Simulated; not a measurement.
## The self-interstitial Li_i (8-fold void) in LiF (Fm-3m) at charge −1

One charge state (−1) of a self-interstitial in LiF (Fm-3m), run in a cell of 54 host atoms with 1 Li put in.

Method: plane-wave PAW DFT, PBEsol and HSE06; relaxation and single points of a defect supercell at fixed charge in a uniform background.

### Step 1. Starting point

The cell holds 55 atoms: 28 Li and 27 F. Its edges and angles: a = 8.499 Å, b = 8.499 Å, c = 8.499 Å, α = 60.0°, β = 60.0°, γ = 60.0°. It derives from LiF (space group Fm-3m). Nearest the centre at fractional (0.083, 0.750, 0.750): Li55 at 0.00 Å, Li17 at 1.73 Å, F54 at 1.73 Å, F16 at 1.73 Å, F12 at 1.73 Å, Li5 at 1.73 Å, Li13 at 1.73 Å, Li35 at 1.73 Å. The cell carries charge −1.

Coordinates:

```xyz
55
Lattice="0.0000 6.0099 6.0099 6.0099 0.0000 6.0099 6.0099 6.0099 0.0000" Properties=species:S:1:pos:R:3 pbc="T T T"
Li    0.0000    0.0000    0.0000
F     2.0033    2.0033    2.0033
Li    2.0033    2.0033    0.0000
F     4.0066    4.0066    2.0033
Li    4.0066    4.0066    0.0000
F     6.0099    6.0099    2.0033
Li    2.0033    0.0000    2.0033
F     4.0066    2.0033    4.0066
Li    4.0066    2.0033    2.0033
F     6.0099    4.0066    4.0066
Li    6.0099    4.0066    2.0033
F     8.0132    6.0099    4.0066
Li    4.0066    0.0000    4.0066
F     6.0099    2.0033    6.0099
Li    6.0099    2.0033    4.0066
F     8.0132    4.0066    6.0099
Li    8.0132    4.0066    4.0066
F    10.0165    6.0099    6.0099
Li    0.0000    2.0033    2.0033
F     2.0033    4.0066    4.0066
Li    2.0033    4.0066    2.0033
F     4.0066    6.0099    4.0066
Li    4.0066    6.0099    2.0033
F     6.0099    8.0132    4.0066
Li    2.0033    2.0033    4.0066
F     4.0066    4.0066    6.0099
Li    4.0066    4.0066    4.0066
F     6.0099    6.0099    6.0099
Li    6.0099    6.0099    4.0066
F     8.0132    8.0132    6.0099
Li    4.0066    2.0033    6.0099
F     6.0099    4.0066    8.0132
Li    6.0099    4.0066    6.0099
F     8.0132    6.0099    8.0132
Li    8.0132    6.0099    6.0099
F    10.0165    8.0132    8.0132
Li    0.0000    4.0066    4.0066
F     2.0033    6.0099    6.0099
Li    2.0033    6.0099    4.0066
F     4.0066    8.0132    6.0099
Li    4.0066    8.0132    4.0066
F     6.0099   10.0165    6.0099
Li    2.0033    4.0066    6.0099
F     4.0066    6.0099    8.0132
Li    4.0066    6.0099    6.0099
F     6.0099    8.0132    8.0132
Li    6.0099    8.0132    6.0099
F     8.0132   10.0165    8.0132
Li    4.0066    4.0066    8.0132
F     6.0099    6.0099   10.0165
Li    6.0099    6.0099    8.0132
F     8.0132    8.0132   10.0165
Li    8.0132    8.0132    8.0132
F    10.0165   10.0165   10.0165
Li    9.0148    5.0082    5.0082
```

The host's dielectric constants go in as inputs: 2.09 for the electrons alone, 9.46 with the ions, from a response run on this crystal (DFPT, PBEsol) at that run's own cell.

The cell's shortest repeat is 8.5 Å.

### Step 2. Relaxation, PBEsol

Random displacements of about 0.05 Å break the site symmetry at the start, so that the relaxation can reach a distorted minimum if there is one. Forces are taken at one point at (¼, ¼, ¼). The cell holds 1 electron more than the neutral one, with a uniform background that keeps it neutral on the whole.

File qm1.relax/input.yaml:

```yaml
crystal:
  lattice:
    - [0.0, 2.00329385, 2.00329385]
    - [2.00329385, 0.0, 2.00329385]
    - [2.00329385, 2.00329385, 0.0]
  atoms:
    - { symbol: Li, position: [0.0, 0.0, 0.0] }
    - { symbol: F, position: [0.5, 0.5, 0.5] }
  supercell: [3, 3, 3]
  defects: [{ interstitial: { symbol: Li, position: [0.083333, 0.75, 0.75] } }]
total_charge: -1
basis:
  ecutwfc: 420
  xc_grid: 2
hamiltonian:
  xc: pbesol
  pseudopotentials: { kind: paw, paw: { folder: soft_1 }, xc_functional: pbe }
kpoints:
  mp_grid: { grid: [1, 1, 1], shift: [0.25, 0.25, 0.25] }
scf:
  occupations: { method: fixed }
  max_iter: 60
output:
  forces: true
  charged_corrections:
    epsilon: 2.09
    static_epsilon: 9.46
    defect_position: [0.083333, 0.75, 0.75]
relax:
  f_tol: 0.02
  max_steps: 60
  random_displacement: { amplitude: 0.05, seed: 2152 }
checkpoint:
  write: "../qm1.relax.run"
  compress: false
  write_wavefunctions: true
  write_every: 100000
```

The run is started by

```console
$ dft run input.yaml --threads 4 --pin off --max-ram 14131MiB --backend cpu --events-out ev --progress --plain --runs-dir out
```

Numbers of over 12 decimals in the logs are rounded to 6 here.

Output:

```text
[... repeated set-up lines and file paths are left out, and long positions are rounded to six places ...]
Engine: dft, aarch64-unknown-linux-gnu
Pseudopotentials: kind: paw
Pseudopotential: Li, paw, valence charge 3, recommended cutoff 420 eV (normal), soft_1/Li.paw
Pseudopotential: F, paw, valence charge 7, recommended cutoff 420 eV (normal), soft_1/F.paw
Functional definition: PBEsol
  exchange = pbesol_x
  correlation = pbesol_c
Crystal: 55 atoms, lattice volume = 434.138 Å³
Basis set: ecut = 420 eV, 8441 PW (Γ), exchange–correlation on 120×120×120 points (8 copies of the dense FFT grid, shifted against one another)
Bands: 192, of which v1, the nominal top of the filled ones, is band 137 counted from 1 (136 counted from 0)
Symmetry: 1 space group operations
k-points: 1
Non-local potential: Li, projectors of the file, l = 0: 3, l = 1: 2, l = 2: 1
Non-local potential: F, projectors of the file, l = 0: 2, l = 1: 2, l = 2: 1
PAW form: soft (Blöchl's): semilocal exchange-correlation on the pseudo side does not see the compensation charge
PAW frozen core: F, regenerated for the run's functional, and the local potential with it (the file was generated under x = pbe(κ = 0.804, μ = 0.219515), c = pbe(β = 0.066725))
PAW one-centre angular grid: Li, 110 points (default); XC on 64 Gauss nodes
PAW one-centre angular grid: F, 110 points (default); XC on 64 Gauss nodes
Initial density: superposition of atomic densities (chi_scale 0.1, normalization cell, long waves kept (reshape's long-wave potential 0.25 eV rms))
Initial wavefunctions: pseudopotential atomic-orbital guess
Functional: x = pbesol(κ = 0.804, μ = 0.123457), c = pbesol(β = 0.046)
SCF iter   1: F=—  HF=-27363.625204 eV  |F-HF|=—  |Δ(HF+E_count)|=         —  Δρ=7.44e-2  dr2=1.81e1  ethr=3.10e-3  ⟨swp⟩=5.0  Hψ=720  notcnv=0  defer=50
preconditioner: auto → Resta (q_TF=auto, 2.527 Å⁻¹)  ε∞=3.4  [insulator: Δε(μ)=0.721 eV  Ē_g=14.856 eV  n_scr=112 (ndim 8)  ℏωp=22.8 eV  f_vac=0.000  ε∞_Penn≈3.4]
SCF iter   2: F=—  HF=-27361.830026 eV  |F-HF|=—  |Δ(HF+E_count)|=    1.80e0  Δρ=3.51e-2  dr2=3.05e0  ethr=3.10e-3  ⟨swp⟩=2.0  Hψ=290  notcnv=0  defer=47
SCF iter   3: F=—  HF=-27362.247407 eV  |F-HF|=—  |Δ(HF+E_count)|=   4.17e-1  Δρ=1.49e-2  dr2=6.74e-1  ethr=1.11e-3  ⟨swp⟩=2.0  Hψ=204  notcnv=0  defer=51
SCF iter   4: F=—  HF=-27362.282134 eV  |F-HF|=—  |Δ(HF+E_count)|=   3.47e-2  Δρ=2.26e-3  dr2=1.51e-2  ethr=2.46e-4  ⟨swp⟩=3.0  Hψ=232  notcnv=0  defer=53
SCF iter   5: F=—  HF=-27362.291004 eV  |F-HF|=—  |Δ(HF+E_count)|=   8.87e-3  Δρ=1.31e-3  dr2=4.20e-3  ethr=5.52e-6  ⟨swp⟩=2.0  Hψ=255  notcnv=0  defer=53
SCF iter   6: F=—  HF=-27362.291573 eV  |F-HF|=—  |Δ(HF+E_count)|=   5.69e-4  Δρ=3.51e-4  dr2=2.49e-4  ethr=1.53e-6  ⟨swp⟩=2.0  Hψ=302  notcnv=0  defer=53
SCF iter   7: F=—  HF=-27362.291729 eV  |F-HF|=—  |Δ(HF+E_count)|=   1.56e-4  Δρ=5.67e-5  dr2=7.72e-6  ethr=9.09e-8  ⟨swp⟩=2.0  Hψ=253  notcnv=0  defer=53
SCF iter   8: F=-27362.291741 eV  HF=-27362.291742 eV  |F-HF|=8.60e-7  |Δ(HF+E_count)|=   1.31e-5  Δρ=2.26e-5  dr2=1.29e-6  ethr=2.82e-9  ⟨swp⟩=3.0  Hψ=470  notcnv=0
SCF 1 converged in 8 iterations: F = -27362.291741 eV  dr2 = 1.29e-6
  greatest PAW one-centre occupation: 1.001 electrons in one spin orbital (limit 2), on the Li atom at site 54 (counted from 0), in its partial waves of l = 0
relax step   1: F+E_penalty+E_count = -27362.29174145 eV  Δ(F+E_penalty+E_count) = +0.000e0 eV  max|allowed force component| = 1.910e0 eV/Å  Δτ_max = 0.0000 Å  (8 SCF iters, dr2 threshold 1.00e-5 eV, accepted)
[... the SCF cycles and remarks between the steps are left out from here to the last step ...]
relax step   2: F+E_penalty+E_count = -27363.30006470 eV  Δ(F+E_penalty+E_count) = -1.008e0 eV  max|allowed force component| = 1.433e0 eV/Å  Δτ_max = 0.0850 Å  (5 SCF iters, dr2 threshold 1.00e-4 eV, accepted)
relax step   3: F+E_penalty+E_count = -27364.51913618 eV  Δ(F+E_penalty+E_count) = -1.219e0 eV  max|allowed force component| = 4.656e-1 eV/Å  Δτ_max = 0.2000 Å  (6 SCF iters, dr2 threshold 1.00e-4 eV, accepted)
relax step   4: F+E_penalty+E_count = -27364.71711663 eV  Δ(F+E_penalty+E_count) = -1.980e-1 eV  max|allowed force component| = 2.117e-2 eV/Å  Δτ_max = 0.1449 Å  (5 SCF iters, dr2 threshold 2.29e-5 eV, accepted)
relax step   5: F+E_penalty+E_count = -27364.71712388 eV  Δ(F+E_penalty+E_count) = -7.247e-6 eV  max|allowed force component| = 2.109e-2 eV/Å  Δτ_max = 0.0000 Å  (4 SCF iters, accepted)
relax step   6: F+E_penalty+E_count = -27364.72024878 eV  Δ(F+E_penalty+E_count) = -3.125e-3 eV  max|allowed force component| = 4.528e-2 eV/Å  Δτ_max = 0.0339 Å  (7 SCF iters, accepted)
relax step   7: F+E_penalty+E_count = -27364.78451088 eV  Δ(F+E_penalty+E_count) = -6.426e-2 eV  max|allowed force component| = 2.762e-1 eV/Å  Δτ_max = 0.1928 Å  (8 SCF iters, dr2 threshold 2.03e-6 eV, accepted)
relax step   8: F+E_penalty+E_count = -27364.94868782 eV  Δ(F+E_penalty+E_count) = -1.642e-1 eV  max|allowed force component| = 4.881e-1 eV/Å  Δτ_max = 0.1969 Å  (6 SCF iters, dr2 threshold 7.63e-5 eV, accepted)
relax step   9: F+E_penalty+E_count = -27364.98960031 eV  Δ(F+E_penalty+E_count) = -4.091e-2 eV  max|allowed force component| = 8.131e-1 eV/Å  Δτ_max = 0.1978 Å  (7 SCF iters, dr2 threshold 1.00e-4 eV, accepted)
relax step  10: F+E_penalty+E_count = -27365.15715711 eV  Δ(F+E_penalty+E_count) = -1.676e-1 eV  max|allowed force component| = 4.053e-1 eV/Å  Δτ_max = 0.1146 Å  (6 SCF iters, dr2 threshold 1.00e-4 eV, accepted)
relax step  11: F+E_penalty+E_count = -27365.22011083 eV  Δ(F+E_penalty+E_count) = -6.295e-2 eV  max|allowed force component| = 2.096e-1 eV/Å  Δτ_max = 0.2000 Å  (5 SCF iters, dr2 threshold 4.08e-5 eV, accepted)
relax step  12: F+E_penalty+E_count = -27365.23963111 eV  Δ(F+E_penalty+E_count) = -1.952e-2 eV  max|allowed force component| = 9.908e-2 eV/Å  Δτ_max = 0.0233 Å  (5 SCF iters, dr2 threshold 1.09e-5 eV, accepted)
relax step  13: F+E_penalty+E_count = -27365.32128636 eV  Δ(F+E_penalty+E_count) = -8.166e-2 eV  max|allowed force component| = 1.700e-1 eV/Å  Δτ_max = 0.2000 Å  (8 SCF iters, dr2 threshold 2.19e-6 eV, accepted)
relax step  14: F+E_penalty+E_count = -27365.28237739 eV  Δ(F+E_penalty+E_count) = +3.891e-2 eV  max|allowed force component| = 3.688e-1 eV/Å  Δτ_max = 0.1948 Å  (7 SCF iters, dr2 threshold 6.46e-6 eV, rejected (line search))
relax step  15: F+E_penalty+E_count = -27365.37720153 eV  Δ(F+E_penalty+E_count) = -5.592e-2 eV  max|allowed force component| = 6.673e-2 eV/Å  Δτ_max = 0.0974 Å  (8 SCF iters, accepted)
relax step  16: F+E_penalty+E_count = -27365.40244140 eV  Δ(F+E_penalty+E_count) = -2.524e-2 eV  max|allowed force component| = 3.053e-2 eV/Å  Δτ_max = 0.1000 Å  (7 SCF iters, dr2 threshold 6.86e-7 eV, accepted)
SCF iter   1: F=—  HF=-27365.409826 eV  |F-HF|=—  |Δ(HF+E_count)|=         —  Δρ=2.33e-3  dr2=4.03e-2  ethr=1.62e-4  ⟨swp⟩=5.0  Hψ=333  notcnv=0  defer=50
SCF iter   2: F=—  HF=-27365.404148 eV  |F-HF|=—  |Δ(HF+E_count)|=   5.68e-3  Δρ=1.10e-3  dr2=3.47e-3  ethr=1.47e-5  ⟨swp⟩=2.0  Hψ=204  notcnv=0  defer=52
SCF iter   3: F=—  HF=-27365.404138 eV  |F-HF|=—  |Δ(HF+E_count)|=   1.02e-5  Δρ=4.03e-4  dr2=4.07e-4  ethr=1.27e-6  ⟨swp⟩=2.0  Hψ=235  notcnv=0  defer=51
SCF iter   4: F=—  HF=-27365.404165 eV  |F-HF|=—  |Δ(HF+E_count)|=   2.71e-5  Δρ=1.33e-4  dr2=5.25e-5  ethr=1.49e-7  ⟨swp⟩=2.0  Hψ=233  notcnv=0  defer=47
SCF iter   5: F=—  HF=-27365.404676 eV  |F-HF|=—  |Δ(HF+E_count)|=   5.11e-4  Δρ=2.36e-5  dr2=1.67e-6  ethr=1.91e-8  ⟨swp⟩=2.0  Hψ=195  notcnv=0  defer=47
SCF iter   6: F=—  HF=-27365.404677 eV  |F-HF|=—  |Δ(HF+E_count)|=   5.54e-7  Δρ=1.56e-5  dr2=6.07e-7  ethr=6.08e-10  ⟨swp⟩=2.0  Hψ=268  notcnv=0  defer=47
SCF iter   7: F=-27365.404677 eV  HF=-27365.404677 eV  |F-HF|=6.57e-9  |Δ(HF+E_count)|=   1.14e-7  Δρ=2.94e-6  dr2=2.13e-8  ethr=3.65e-11  ⟨swp⟩=2.0  Hψ=586  notcnv=0
SCF 17 converged in 7 iterations: F = -27365.404677 eV  dr2 = 2.13e-8
relax step  17: F+E_penalty+E_count = -27365.40467668 eV  Δ(F+E_penalty+E_count) = -2.235e-3 eV  max|allowed force component| = 7.440e-3 eV/Å  Δτ_max = 0.0293 Å  (7 SCF iters, accepted)
NSCF: frozen V_eff on 1 k-points
the band table was solved once a step of the walk had ended and its energy, with any forces and stress, was formed, with the checks that follow a solve (912 applications of the Hamiltonian). They found nothing against the state; [...]
SCF converged after 7 iterations
Free energy (F): -27365.404677 eV
Harris-Foulkes:  -27365.404677 eV  (|F-HF|=6.57e-9)
Internal energy: -27365.404677 eV  (E = F + TS)
E sigma→0 (E₀):  -27365.404677 eV
Fermi energy:    9.373877 eV
--- Per-component energies (eV) ---
  E_band       = -3182.405067
  E_kinetic    = 5874.407719
  E_local      = -17800.760201  (includes V_loc(G=0)·N_el)
  E_nonlocal   = 1826.713252
  E_hartree    = 6187.289136
  E_xc         = -2339.709595
  E_vxc        = -3023.310224  (∫ρ·V_xc dr)
  E_paw        = -5991.100605  (= ΣΔE_a)
  E_vpaw       = -2434.059502  (= ΣTr[D̂ρ^β])
  E_aug_tail   = 0.026494  (compensation charges beyond the density's cutoff)
  E_ewald      = -15123.416828
  E_core_change = 1.145952  (= ΣΔE_core)
  E_smearing   = -0.000000  (= −TS)
  E_closure    = 0.000000  (closes the sum)
  E_deformation_potential = -16.159297  (in the stress; not in F)
  Σ components = -27365.404677   (vs F -27365.404677, Δ=0.00e0)
--- Forces (eV/Å), atoms counted from 1 ---
  atom   1  Li    -0.00366505    -0.00054907    -0.00067099
  atom   2  F     -0.00049476     0.00004982     0.00019222
  [... 2 atoms left out ...]
  atom   5  Li     0.00006026    -0.00293536     0.00121236
  [... 6 atoms left out ...]
  atom  12  F      0.00233979     0.00106300     0.00224928
  atom  13  Li    -0.00006414     0.00119810    -0.00283405
  [... 2 atoms left out ...]
  atom  16  F      0.00181377     0.00290186     0.00200781
  atom  17  Li     0.00059838     0.00060977     0.00116713
  atom  18  F     -0.00188572    -0.00054253    -0.00086015
  [... 16 atoms left out ...]
  atom  35  Li    -0.00139387    -0.00205421    -0.00157120
  [... 12 atoms left out ...]
  atom  48  F     -0.00510619    -0.00198379    -0.00456144
  [... 5 atoms left out ...]
  atom  54  F      0.00744093     0.00501291     0.00523782
  atom  55  Li     0.00020241    -0.00095816    -0.00138028
  max |Σ_I F_I| component: 6.97e-5 eV/Å
--- Charged-cell corrections in eV (Makov–Payne, q = -1.000 e, ε = 9.460) ---
  F (periodic)     = -27365.404677  (uncorrected; the corrections below are reported, never added to it)
  E_corr1          = +0.290309  (monopole, q²α_M/2εL)
  F Makov-Payne    = -27365.114367  (F + E_corr1; no measured alignment; for a localised charge, not one spread in a band: unchecked)
  no potential alignment in this run, which stands beside a crystal: run the host's input off dft write-host-input, and read the two finished runs by dft place-levels (neither reads a slab, a wire or a sheet, whose cell leaves a vacuum)
--- Band table (eV) ---
  k-point 0: bands = ["-39.1793", "-39.1688", "-39.1545", "-39.1541", [... 184 left out ...] "18.8601", "18.8617", "19.0088", "19.0097"]
--- Relaxed structure (17 steps of the walk, 16 accepted, 0 SCFs on fresh bases) ---
  F+E_penalty+E_count = -27365.40467668 eV   max|allowed force component| = 7.440e-3 eV/Å
  atoms:
    - { symbol: Li, position: [0.002091, 0.002914, 0.002762] }
    - { symbol: F, position: [0.169856, 0.167682, 0.167532] }
    [... 2 atoms left out ...]
    - { symbol: Li, position: [-0.001433, 0.022780, 0.664271] }
    [... 6 atoms left out ...]
    - { symbol: F, position: [0.192164, 0.506321, 0.858233] }
    - { symbol: Li, position: [-0.001432, 0.664414, 0.022632] }
    [... 2 atoms left out ...]
    - { symbol: F, position: [0.192106, 0.858413, 0.506154] }
    - { symbol: Li, position: [-0.049063, 0.616349, 0.616229] }
    - { symbol: F, position: [0.172089, 0.838233, 0.838063] }
    [... 16 atoms left out ...]
    - { symbol: Li, position: [0.357255, 0.664168, 0.664040] }
    [... 12 atoms left out ...]
    - { symbol: F, position: [0.811685, 0.478090, 0.829426] }
    [... 5 atoms left out ...]
    - { symbol: F, position: [0.840120, 0.857785, 0.857635] }
    - { symbol: Li, position: [0.053770, 0.719059, 0.718903] }
```

It took 62 s on 4 threads of Arm Neoverse V1, shared host; peak memory 0.8 GiB.

The steps of the relaxation:

```
step  energy less that of the first step (eV)  largest force component (eV/Å)
   1                                   0.0000                          1.9100
   2                                  -1.0083                          1.4326
   3                                  -2.2274                          0.4656
   4                                  -2.4254                          0.0212
   5                                  -2.4254                          0.0211
   6                                  -2.4285                          0.0453
   7                                  -2.4928                          0.2762
   8                                  -2.6569                          0.4881
   9                                  -2.6979                          0.8131
  10                                  -2.8654                          0.4053
  11                                  -2.9284                          0.2096
  12                                  -2.9479                          0.0991
  13                                  -3.0295                          0.1700
  14                                  -2.9906                          0.3688
  15                                  -3.0855                          0.0667
  16                                  -3.1107                          0.0305
  17                                  -3.1129                          0.0074
```

Relaxation step 14 was tried and not accepted.

The atoms that moved most (Å, from the sites as typed, ahead of the random displacement, the mean shift of all atoms taken out):

```
atom      dx      dy      dz  length
Li17  -0.601  -0.599  -0.599   1.038
Li55  -0.368  -0.365  -0.365   0.634
 F12   0.193   0.302   0.190   0.406
 F16   0.193   0.189   0.302   0.405
 F54   0.298   0.186   0.186   0.398
 F10  -0.267  -0.156  -0.156   0.347
 F48  -0.150  -0.154  -0.263   0.340
 F52  -0.150  -0.263  -0.154   0.340
```

The largest force component ends at 0.0074 eV/Å, within the tolerance of 0.02 eV/Å. The energy fell by 3.11 eV, counted from the randomly displaced start.

Neighbours of Li55 at the end:

```
atom  distance (Å)
 F16         1.783
 F12         1.783
 F54         1.785
Li17         2.139
Li35         2.214
 Li5         2.215
Li13         2.215
 F18         2.475
```

(Continued in part 2 of 2.)

[Logs are printed without paths, hosts, clocks, repeated set-up lines and the standing remarks that a program may print on its own settings, such as how far it seeks lower states.]

[Hosts, paths, dates, database ids (printed as entryN), source tags and the programs' standing remarks are cut or masked in the printed files.]

[A defect's name tells the site on which it was built; relaxed atoms can leave that site.]

[For some hosts the program warned that the k-mesh of the response run may be too coarse for force constants and the static dielectric constant; such warnings are not shown here.]
